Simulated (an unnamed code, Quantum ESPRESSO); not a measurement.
**TlBr (Pm-3m): from the cell to the phonon bands**

Aim: the phonon dispersion of TlBr (Pm-3m), checked by a second program.

Program: Quantum ESPRESSO 7.5. Level of theory: DFT LDA, scalar-relativistic, plane waves, PseudoDojo norm-conserving pseudopotentials. Results are calculated unless marked as measured.

Most raw output is cut from this account.

## (1) Starting point

Symmetry: Pm-3m, No. 221, cubic system. Conventional cell: a = 3.980 Å, b = 3.980 Å, c = 3.980 Å, α = 90.00°, β = 90.00°, γ = 90.00°. Tl has 8 Br at 3.45 Å nearest. Nearest to Br lie 8 Tl at 3.45 Å. Farther neighbours and most contacts between anions are not listed.

Structure file:

```
CELL_PARAMETERS angstrom
3.98000 0.00000 0.00000
0.00000 3.98000 0.00000
0.00000 0.00000 3.98000
ATOMIC_POSITIONS crystal
Tl 0.00000 0.00000 0.00000
Br 0.50000 0.50000 0.50000
```

## (2) A first look

A cheap run with smearing and empty bands tells whether the crystal has a gap, which decides between fixed occupations and smearing later on.

probe.in reads:

```
&CONTROL
  calculation = 'scf'
  prefix      = 'x'
  outdir      = './tmp'
  pseudo_dir  = './pseudo'
  tprnfor     = .true.
  tstress     = .true.
  verbosity   = 'high'
/
&SYSTEM
  ibrav       = 1
  celldm(1)   = 7.52110998
  nat         = 2
  ntyp        = 2
  ecutwfc     = 54.0
  occupations = 'smearing'
  smearing    = 'gaussian'
  degauss     = 0.01
/
&ELECTRONS
  conv_thr         = 1.0d-07
  mixing_beta      = 0.7
  electron_maxstep = 100
/
ATOMIC_SPECIES
 Tl    204.3800  Tl.upf
 Br     79.9040  Br.upf
ATOMIC_POSITIONS crystal
 Tl     0.000000000   0.000000000   0.000000000
 Br     0.500000000   0.500000000   0.500000000
K_POINTS automatic
 4 4 4 0 0 0
```

The run is started by

```bash
> OMP_NUM_THREADS=1 mpirun -n 2 pw.x -nk 2 -in probe.in > probe.out
```

Read from the output:

```yaml
volume_per_atom: 31.52 Å³
pressure: -2.732 GPa
gap_on_the_k_mesh: 1.664 eV
```

A gap of 1.7 eV opens on this mesh, so the crystal is taken as an insulator; the start stands at -2.7 GPa.

## (3) Relaxation

Frequencies change by per cents with a per cent of volume, so the structure is first brought to rest at this level of theory.

relax.in reads:

```
&CONTROL
  calculation   = 'vc-relax'
  prefix        = 'x'
  outdir        = './tmp'
  pseudo_dir    = './pseudo'
  tprnfor       = .true.
  tstress       = .true.
  forc_conv_thr = 2.0d-05
  etot_conv_thr = 1.0d-07
  nstep         = 40
/
&SYSTEM
  ibrav       = 1
  celldm(1)   = 7.52110998
  nat         = 2
  ntyp        = 2
  ecutwfc     = 54.0
  occupations = 'fixed'
  nbnd        = 12
/
&ELECTRONS
  conv_thr         = 1.0d-11
  mixing_beta      = 0.7
  electron_maxstep = 100
/
&IONS
/
&CELL
  press_conv_thr = 0.1
/
ATOMIC_SPECIES
 Tl    204.3800  Tl.upf
 Br     79.9040  Br.upf
ATOMIC_POSITIONS crystal
 Tl     0.000000000   0.000000000   0.000000000
 Br     0.500000000   0.500000000   0.500000000
K_POINTS automatic
 6 6 6 0 0 0
```

The run is started by

```bash
> OMP_NUM_THREADS=1 mpirun -n 2 pw.x -nk 2 -in relax.in > relax.out
```

Step by step:

```tsv
step	energy less that of the first step (eV)	largest force (eV/Å)	pressure (GPa)	volume (Å³)
1	0.0000	0.0000	-2.87	63.04
2	-0.0156	0.0000	-2.57	62.13
3	-0.0353	0.0000	-2.08	60.77
4	-0.0561	0.0000	-1.22	58.77
5	-0.0648	0.0000	0.21	56.16
6	-0.0650	0.0000	-0.02	56.53
7	-0.0650	0.0000	0.00	56.50
8	-0.0650	0.0000	0.00	56.50
9	-0.0625	0.0000	-0.08	56.50
```

```tsv
conventional cell, symmetrised	before	after	change
a (Å)	3.980	3.837	-3.6 %
b (Å)	3.980	3.837	-3.6 %
c (Å)	3.980	3.837	-3.6 %
volume (Å³/atom)	31.52	28.25	-10.4 %
```

The relaxed structure:

```cif
data_structure
_symmetry_space_group_name_H-M 'P 1'
_symmetry_Int_Tables_number 1
_cell_length_a 3.8373
_cell_length_b 3.8373
_cell_length_c 3.8373
_cell_angle_alpha 90.000
_cell_angle_beta 90.000
_cell_angle_gamma 90.000
_cell_volume 56.50
loop_
_atom_site_label
_atom_site_type_symbol
_atom_site_fract_x
_atom_site_fract_y
_atom_site_fract_z
_atom_site_occupancy
Tl1 Tl 0.00000 0.00000 0.00000 1
Br2 Br 0.50000 0.50000 0.50000 1
```

The last row of the table of steps is pw.x's closing run on a basis chosen anew for the final cell, so its energy can jump.

This step gave:

```
volume per atom   : 28.25 Å³
pressure          : -0.079 GPa
gap on the k-mesh : 1.366 eV
```

The volume changes by -10.4 % from the cell with which this run began.

## (4) Ground state

Perturbation theory inherits every error of the wavefunctions, so the threshold is set near the limit of the arithmetic. With a gap, occupations are fixed, which also allows the response to an electric field.

scf.in reads:

```
&CONTROL
  calculation = 'scf'
  prefix      = 'x'
  outdir      = './tmp'
  pseudo_dir  = './pseudo'
  tprnfor     = .true.
  tstress     = .true.
/
&SYSTEM
  ibrav       = 1
  celldm(1)   = 7.25146891
  nat         = 2
  ntyp        = 2
  ecutwfc     = 54.0
  occupations = 'fixed'
  nbnd        = 12
/
&ELECTRONS
  conv_thr         = 1.0d-12
  mixing_beta      = 0.7
  electron_maxstep = 100
/
ATOMIC_SPECIES
 Tl    204.3800  Tl.upf
 Br     79.9040  Br.upf
ATOMIC_POSITIONS crystal
 Tl     0.000000000   0.000000000   0.000000000
 Br     0.500000000   0.500000000   0.500000000
K_POINTS automatic
 6 6 6 0 0 0
```

The run is started by

```bash
> OMP_NUM_THREADS=1 mpirun -n 2 pw.x -nk 2 -in scf.in > scf.out
```

The cell stands at -0.079 GPa, close enough for phonons.

## (5) Phonons on a q mesh

Linear response treats each wavevector in the unit cell, with no supercell; the 2×2×2 mesh fixes the range of the force constants to be had.

ph.in reads:

```
phonons
&INPUTPH
  prefix = 'x'
  outdir = './tmp'
  fildyn = 'x.dyn'
  tr2_ph = 1.0d-18
  epsil  = .true.
  ldisp  = .true.
  nq1    = 2
  nq2    = 2
  nq3    = 2
/
```

The run is started by

```bash
> OMP_NUM_THREADS=1 mpirun -n 2 ph.x -nk 2 -in ph.in > ph.out
```

This step gave:

```
miss of the charge sum rule                                        : 0.04474 e
largest acoustic frequency at the zone centre before the sum rule  : -1.43 cm⁻¹
highest optical zone-centre mode (no LO-TO term)                   : 47.39 cm⁻¹
lowest optical zone-centre mode                                    : 47.39 cm⁻¹
mean high-frequency dielectric constant                            : 7.782
largest Born charge in size (third of the trace)                   : 2.233 e
lowest mode on the q mesh (acoustic ones at the zone centre apart) : 19.67 cm⁻¹
```

Frequencies (cm⁻¹) at each irreducible wavevector; negative means imaginary. Frequencies by wavevector:

```tsv
q (fractions)	star	mode 1	mode 2	mode 3	mode 4	mode 5	mode 6
0 0 0	1	-1.43	-1.43	-1.43	47.39	47.39	47.39
0 0 -0.5	3	24.42	24.42	66.02	66.02	68.88	114.6
0 -0.5 -0.5	3	19.67	35.89	35.89	51.12	74.86	74.86
-0.5 -0.5 -0.5	1	44.75	44.75	44.75	99.4	99.4	99.4
```

Born charge (rows field, columns displacement), before the sum rule (e), principal values of the symmetric part by kind of site:

```tsv
atom	atoms with these values	low	middle	high	mean
Tl1	1	2.19	2.19	2.19	2.19
Br2	1	-2.23	-2.23	-2.23	-2.23
```

In full for Br2:

```
-2.23  0.00  0.00
 0.00 -2.23  0.00
 0.00  0.00 -2.23
```

High-frequency dielectric tensor:

```
7.78 0.00 0.00
0.00 7.78 0.00
0.00 0.00 7.78
```

The acoustic modes at Γ come out as far as 1.4 cm⁻¹ from zero, where they should vanish, a small numerical error; the Born charges miss their sum rule by 0.045 e, which is fair.

## (6) Fourier transform to real space

The dynamical matrices of the mesh are Fourier-transformed to force constants in real space, after the long-range dipole part is taken out.

q2r.in reads:

```
&INPUT
  fildyn = 'x.dyn'
  zasr   = 'simple'
  flfrc  = 'x.fc'
/
```

The run is started by

```bash
> q2r.x < q2r.in > q2r.out
```

## (7) Dispersion

From the force constants any wavevector is cheap; points of the mesh come back as solved, but for the sum rule and, in polar crystals, the LO-TO term at Γ; the rest is interpolation.

matdyn.in reads:

```
&INPUT
  asr              = 'simple'
  flfrc            = 'x.fc'
  flfrq            = 'x.freq'
  flvec            = 'x.modes'
  q_in_band_form   = .true.
  q_in_cryst_coord = .true.
/
8
  0.0000000   0.0000000   0.0000000  12  ! GAMMA
  0.0000000   0.5000000   0.0000000  12  ! X
  0.5000000   0.5000000   0.0000000  12  ! M
  0.0000000   0.0000000   0.0000000  12  ! GAMMA
  0.5000000   0.5000000   0.5000000  12  ! R
  0.0000000   0.5000000   0.0000000   1  ! X
  0.5000000   0.5000000   0.5000000  12  ! R
  0.5000000   0.5000000   0.0000000   1  ! M
```

The run is started by

```bash
> matdyn.x -in matdyn.in > matdyn.out
```

Numbers from this step:

```yaml
lowest_frequency_on_the_path: 0 cm⁻¹
```

Matdyn.x, sum rule simple. Phonon branches along the path, in cm⁻¹:

```tsv
point	branch 1	branch 2	branch 3	branch 4	branch 5	branch 6
Γ	0	0	0	47	47	108
halfway	20	20	49	56	56	112
X	24	24	66	66	69	115
halfway	22	36	54	59	72	94
M	20	36	36	51	75	75
halfway	21	33	51	58	74	96
Γ	0	0	0	47	47	108
halfway	33	33	50	73	73	89
R	45	45	45	99	99	99
halfway	34	36	49	71	79	90
X	24	24	66	66	69	115
jump to R	45	45	45	99	99	99
halfway	35	42	42	79	87	87
M	20	36	36	51	75	75
```

All branches are real along the path.

## (8) Density of states

Sums over the zone need many more wavevectors than were solved, so the interpolation is sampled on a dense mesh.

matdyn.in reads:

```
&INPUT
  asr    = 'simple'
  flfrc  = 'x.fc'
  dos    = .true.
  fldos  = 'x.dos'
  nk1    = 12
  nk2    = 12
  nk3    = 12
  deltaE = 1.0
/
```

The run is started by

```bash
> matdyn.x -in matdyn.in > matdyn.out
```

Numbers from this step:

* share of modes beyond 3i cm⁻¹ on the dense interpolated mesh: 0
* zero-point energy per atom: 10.61 meV
* heat capacity at 300 K: 24.76 J/(mol atoms K)
* vibrational entropy at 300 K: 59.94 J/(mol atoms K)

The phonon density of states has structure finer than the step of the table below, so its rows give means over 5 cm⁻¹, whole bins alone (the curve runs from 0 to 115 cm⁻¹). Peaks (cm⁻¹: height): total 24.0: 0.149, 37.0: 0.136, 44.0: 0.108, 63.0: 0.104, 75.0: 0.0913, 89.0: 0.0823; Br 63.0: 0.0934, 75.0: 0.0812, 89.0: 0.0806; Tl 24.0: 0.145, 37.0: 0.125, 44.0: 0.104, 50.0: 0.0679.

Tetrahedra. Phonon density of states against wavenumber; means over each step; values in 1/cm⁻¹/cell:

```tsv
wavenumber (cm⁻¹)	total	Br	Tl
5	3.1e-4	7.9e-5	2.3e-4
10	0.00179	4.1e-4	0.00138
15	0.00631	0.00113	0.00519
20	0.0421	0.00270	0.0394
25	0.113	0.00343	0.109
30	0.0808	0.00341	0.0774
35	0.0997	0.00613	0.0935
40	0.0728	0.00493	0.0679
45	0.0624	0.00378	0.0587
50	0.0662	0.00829	0.0579
55	0.0667	0.0298	0.0369
60	0.0959	0.0784	0.0175
65	0.0806	0.0726	0.00795
70	0.0654	0.0576	0.00780
75	0.0786	0.0704	0.00822
80	0.0480	0.0444	0.00353
85	0.0473	0.0455	0.00179
90	0.0658	0.0644	0.00141
95	0.0384	0.0373	0.00108
100	0.0263	0.0246	0.00168
105	0.0268	0.0238	0.00294
110	0.0162	0.0147	0.00153
```

Harmonic thermodynamic functions per atom, summed over the density of states scaled to three modes an atom; melting is ignored. Thermodynamic functions:

```tsv
T (K)	F_vib (meV/atom)	S (J/mol-atom/K)	C_V (J/mol-atom/K)
0	10.61	0	0
50	6.72	18.11	19.67
100	-6.93	33.25	23.39
200	-50.97	49.94	24.54
300	-108.2	59.94	24.76
400	-174.2	67.08	24.84
500	-246.8	72.63	24.88
600	-324.5	77.17	24.9
700	-406.5	81	24.91
800	-492.2	84.33	24.92
900	-581.1	87.27	24.92
1000	-673	89.89	24.93
```

At 300 K the heat capacity has reached 99 % of the Dulong-Petit value.

## (9) Modes with the sum rule

A rigid shift of the crystal must cost nothing, but grids and finite bases break this; the acoustic sum rule is imposed before the matrix is diagonalised again. With Born charges the intensities follow, and the static dielectric tensor.

dynmat.in reads:

```
&INPUT
  fildyn = 'x.dyn1'
  asr    = 'simple'
  fileig = 'dynmat.eig'
  lperm  = .true.
/
```

The run is started by

```bash
> dynmat.x -in dynmat.in > dynmat.out
```

This step gave:

```yaml
highest_optical_zone_centre_mode_no_lo_to_term: 47.4 cm⁻¹
lowest_optical_zone_centre_mode: 47.4 cm⁻¹
mean_static_dielectric_constant: 40.75
```

Unit eigenvectors of the mass-weighted matrix after the sum rule; no LO-TO term. The modes at Γ (shares of kinetic energy by element, %):

```tsv
mode	frequency (cm⁻¹)	symmetry	Tl %	Br %
1	0.0	acoustic	72	28
2	0.0	acoustic	72	28
3	0.0	acoustic	72	28
4	47.4	T1u	28	72
5	47.4	T1u	28	72
6	47.4	T1u	28	72
```

Displacements in mode 5 (47.4 cm⁻¹), the largest set to 1:
```
Tl1  0.00  0.00 -0.39
Br2  0.00  0.00  1.00
```

Degenerate modes summed, no LO-TO term. Infrared lines, with heights relative to the strongest:

```tsv
position (cm⁻¹)	lines merged	label	IR intensity, relative
47	3	T1u	100
```

Static dielectric tensor (ions relaxed, fixed cell):

```
40.75  0.00  0.00
 0.00 40.75  0.00
 0.00  0.00 40.75
```

The rule moves no optical mode by more than 0.1 cm⁻¹.

## (10) Sum rules set otherwise: a sum rule for molecules or wires on a crystal

This rule also removes rotations, which suits wires and not a crystal; it is tried to see the harm.

dynmat.in reads:

```
&INPUT
  fildyn = 'x.dyn1'
  asr    = 'one-dim'
  fileig = 'dynmat.eig'
  lperm  = .true.
/
```

The run is started by

```bash
> dynmat.x -in dynmat.in > dynmat.out
```

The run ended normally, but on settings that are not sound.

The fault: a sum rule for molecules or wires on a crystal; 1 optical mode is projected out to zero frequency, as if it were a rotation, and the static dielectric tensor is spoilt.

For a crystal the rule has to be 'simple' or 'crystal'.

Zone-centre frequencies as printed; negative means imaginary. Modes:

```tsv
mode	frequency (cm⁻¹)
1	0
2	0
3	0
4	0
5	47.37
6	47.37
```

## (11) Sum rules set otherwise (asr crystal)

The rule can be imposed in more than one way; the choices should agree where the raw error is small.

dynmat.in reads:

```
&INPUT
  fildyn = 'x.dyn1'
  asr    = 'crystal'
  fileig = 'dynmat.eig'
  lperm  = .true.
/
```

The run is started by

```bash
> dynmat.x -in dynmat.in > dynmat.out
```

This step gave:

* highest optical zone-centre mode (no LO-TO term): 47.37 cm⁻¹
* lowest optical zone-centre mode: 47.37 cm⁻¹
* mean static dielectric constant: 40.79

Zone-centre frequencies as printed; negative means imaginary. Modes:

```tsv
mode	frequency (cm⁻¹)
1	0
2	0
3	0
4	47.37
5	47.37
6	47.37
```

Against the first rule no mode moves by more than 0.1 cm⁻¹.

## (12) Modes along a direction of q (1 0 0)

A longitudinal polar mode sets up a macroscopic field that stiffens it; the term hangs on the direction from which q goes to zero.

dynmat.in reads:

```
&INPUT
  fildyn = 'x.dyn1'
  asr    = 'simple'
  fileig = 'dynmat.eig'
  q(1)   = 1.0
  q(2)   = 0.0
  q(3)   = 0.0
/
```

The run is started by

```bash
> dynmat.x -in dynmat.in > dynmat.out
```

Read from the output:

```
highest mode moved by the LO-TO term : 108.5 cm⁻¹
```

Zone-centre frequencies as printed; negative means imaginary. Modes:

```tsv
mode	frequency (cm⁻¹)
1	0
2	0
3	0
4	47.4
5	47.4
6	108.5
```

The field moves one mode, from 47 to 108 cm⁻¹; the others stay.

## (13) The dispersion under another sum rule (asr no)

The sum rule corrects the force constants themselves, so it can shift branches at any wavevector, low ones most.

matdyn.in reads:

```
&INPUT
  asr              = 'no'
  flfrc            = 'x.fc'
  flfrq            = 'x.freq'
  flvec            = 'x.modes'
  q_in_band_form   = .true.
  q_in_cryst_coord = .true.
/
8
  0.0000000   0.0000000   0.0000000   8  ! GAMMA
  0.0000000   0.5000000   0.0000000   8  ! X
  0.5000000   0.5000000   0.0000000   8  ! M
  0.0000000   0.0000000   0.0000000   8  ! GAMMA
  0.5000000   0.5000000   0.5000000   8  ! R
  0.0000000   0.5000000   0.0000000   1  ! X
  0.5000000   0.5000000   0.5000000   8  ! R
  0.5000000   0.5000000   0.0000000   1  ! M
```

The run is started by

```bash
> matdyn.x -in matdyn.in > matdyn.out
```

This step gave:

* lowest frequency on the path: -1.433 cm⁻¹

At the labelled points the branches move by no more than 1.5 cm⁻¹.

## (14) A second program

The same cell goes through another code at the same cutoff. The files are of one family, but the unnamed code's library holds files of its own making for some heavy elements, so those for Tl may differ. Its k mesh is centred on Γ.

This step: DFT LDA, scalar-relativistic, plane waves, norm-conserving pseudopotentials of its library (PseudoDojo's, some remade) (unnamed code).

input.yaml reads:

```yaml
crystal:
  lattice:
    - [3.8373120907, 0.0, 0.0]
    - [0.0, 3.8373120907, 0.0]
    - [0.0, 0.0, 3.8373120907]
  atoms:
    - { symbol: Tl, position: [0.0, 0.0, 0.0] }
    - { symbol: Br, position: [0.5, 0.5, 0.5] }
kpoints:
  mp_grid: { grid: [6, 6, 6] }
hamiltonian:
  xc: lda
  pseudopotentials: { kind: nc, accuracy: standard }
scf:
  occupations: { method: fixed }
output:
  eigenvalues: true
basis:
  ecutwfc: 734.707
phonons:
  method: dfpt
  dielectric: true
  rigid_motions: translations
  qmesh: [2, 2, 2]
  temperatures: { t_max: 1000, t_step: 50 }
  qpath:
    path:
      - [[0.0, 0.0, 0.0], [0.0, 0.5, 0.0], [0.5, 0.5, 0.0], [0.0, 0.0, 0.0], [0.5, 0.5, 0.5], [0.0, 0.5, 0.0]]
      - [[0.5, 0.5, 0.5], [0.5, 0.5, 0.0]]
    npoints: 12
```

The run is started by

```bash
> dft run input.yaml --threads 2 --pin off --max-ram 4096MiB --backend cpu --events-out ev --progress --plain --runs-dir out
```

Elapsed: 99 s, on 2 threads; peak memory 0.54 GiB; 3.1 min of CPU time.

This step gave:

```yaml
sum_rule_residual_before_enforcement: 2.62e-4 eV/Å²
miss_of_the_charge_sum_rule: 0.003315 e
estimated_error_of_the_dielectric_tensor: 0.02462
estimated_error_of_the_born_charges: 0.01675 e
lowest_frequency_on_the_path: 0 cm⁻¹
mean_frequency: 57.2 cm⁻¹
debye_temperature_second_moment: 116 K
logarithmic_mean_frequency: 51.4 cm⁻¹
highest_optical_zone_centre_mode_no_lo_to_term: 47.38 cm⁻¹
lowest_optical_zone_centre_mode: 47.38 cm⁻¹
mean_high_frequency_dielectric_constant: 7.172
largest_born_charge_in_size_third_of_the_trace: 2.227 e
mean_static_dielectric_constant: 40.68
highest_mode_moved_by_the_lo_to_term: 112.8 cm⁻¹
```

Transverse modes. Infrared lines, with heights relative to the strongest:

```tsv
position (cm⁻¹)	label	IR intensity ((D/Å)²/amu), degenerate modes summed, relative
47	T1u	100
```

The log warns that the force constants on this k mesh are to be taken as unconverged.

## (15) Side by side: QE PseudoDojo and the unnamed code, library NC

Numbers from this step:

* root-mean-square difference: 0.02 cm⁻¹
* largest difference: 0.02 cm⁻¹
* root-mean-square difference on the path: 0.8 cm⁻¹
* largest difference on the path: 4.3 cm⁻¹

The two runs side by side. Further quantities:

```tsv
quantity	QE PseudoDojo	unnamed code, library NC
mean ε∞	7.782	7.172
largest Born charge in size (e; the first before, the second after the charge sum rule)	2.233	2.227
```

At the solved wavevectors the largest difference (acoustic modes at Γ apart) is 0.02 % of the highest mode (on the interpolated path 4 %); ε∞ differs by 8.5 %.

## (16) Summary of results

```json
{
  "space group after relaxation": "Pm-3m",
  "volume per atom": "28.3 Å³",
  "gap on the k-mesh": "1.37 eV",
  "highest optical zone-centre mode (no LO-TO term)": "47.4 cm⁻¹",
  "highest mode moved by the LO-TO term (probably not converged in the k mesh)": "108.5 cm⁻¹",
  "mean high-frequency dielectric constant (probably not converged in the k mesh)": "7.78",
  "largest Born charge in size (third of the trace) (probably not converged in the k mesh)": "2.23 e",
  "mean static dielectric constant (probably not converged in the k mesh)": "40.8",
  "q mesh": "2×2×2",
  "lowest mode on the q mesh (acoustic ones at the zone centre apart)": "19.7 cm⁻¹",
  "zero-point energy per atom": "10.6 meV",
  "heat capacity at 300 K": "24.8 J/(mol atoms K)",
  "vibrational entropy at 300 K": "59.9 J/(mol atoms K)",
  "imaginary modes on the q mesh": "none",
  "largest difference from the unnamed code, library NC": "0.02 cm⁻¹"
}
```

**Reading.** TlBr (Pm-3m) is dynamically stable on the 2×2×2 mesh; its spectrum reaches 115 cm⁻¹. At the LDA level the optical modes of TlBr (Pm-3m) at the zone centre (no LO-TO term) lie at 47 cm⁻¹. Along the directions run, the highest mode that the macroscopic field moves lies at 108 cm⁻¹. Lattice motion raises the mean dielectric constant from 7.782 to 40.75. ε∞, the Born charges and what follows from them are probably not converged in the k mesh. The Lyddane-Sachs-Teller relation holds: (ωLO/ωTO)² is 5.24 and ε₀/ε∞ is 5.24. QE PseudoDojo and the unnamed code, library NC agree to 0.02 cm⁻¹ (0.02 % of the highest mode compared) on all solved modes but the acoustic ones at Γ, without the LO-TO term. Their interpolated bands part by up to 4 cm⁻¹. The highest LO mode, which hangs on the field response, is 108 against 113 cm⁻¹. The mean ε∞ is 7.782 against 7.172: the first is summed on the ground state's k mesh, while the unnamed code refines the mesh of its field response, and the potentials differ. These are harmonic frequencies at zero temperature: anharmonic shifts and linewidths and thermal expansion are left out. Spin-orbit coupling is left out, which can matter for the heavy elements here. The relaxation ran at 54 Ry, under the 62 Ry recommended for these files; the stress of so short a basis can leave the cell about one per cent too small. The unnamed code warns that the cutoff lies 13 % under the one recommended for these files; agreement at one cutoff is not convergence. The unnamed code's log warns that force constants on this k mesh are to be taken as unconverged, an error that the frequencies of both programs share. The q mesh stands for a supercell only 7.7 Å across, so branches between the solved wavevectors are rough.

[Host names and launcher messages were left out of these logs when they were recorded.]

[Logs are printed without paths, hosts, clocks, repeated set-up lines and the standing remarks that a program may print on its own settings, such as how far it seeks lower states.]

[Hosts, paths, dates, database ids (printed as entryN), source tags and the programs' standing remarks are cut or masked in the printed files.]
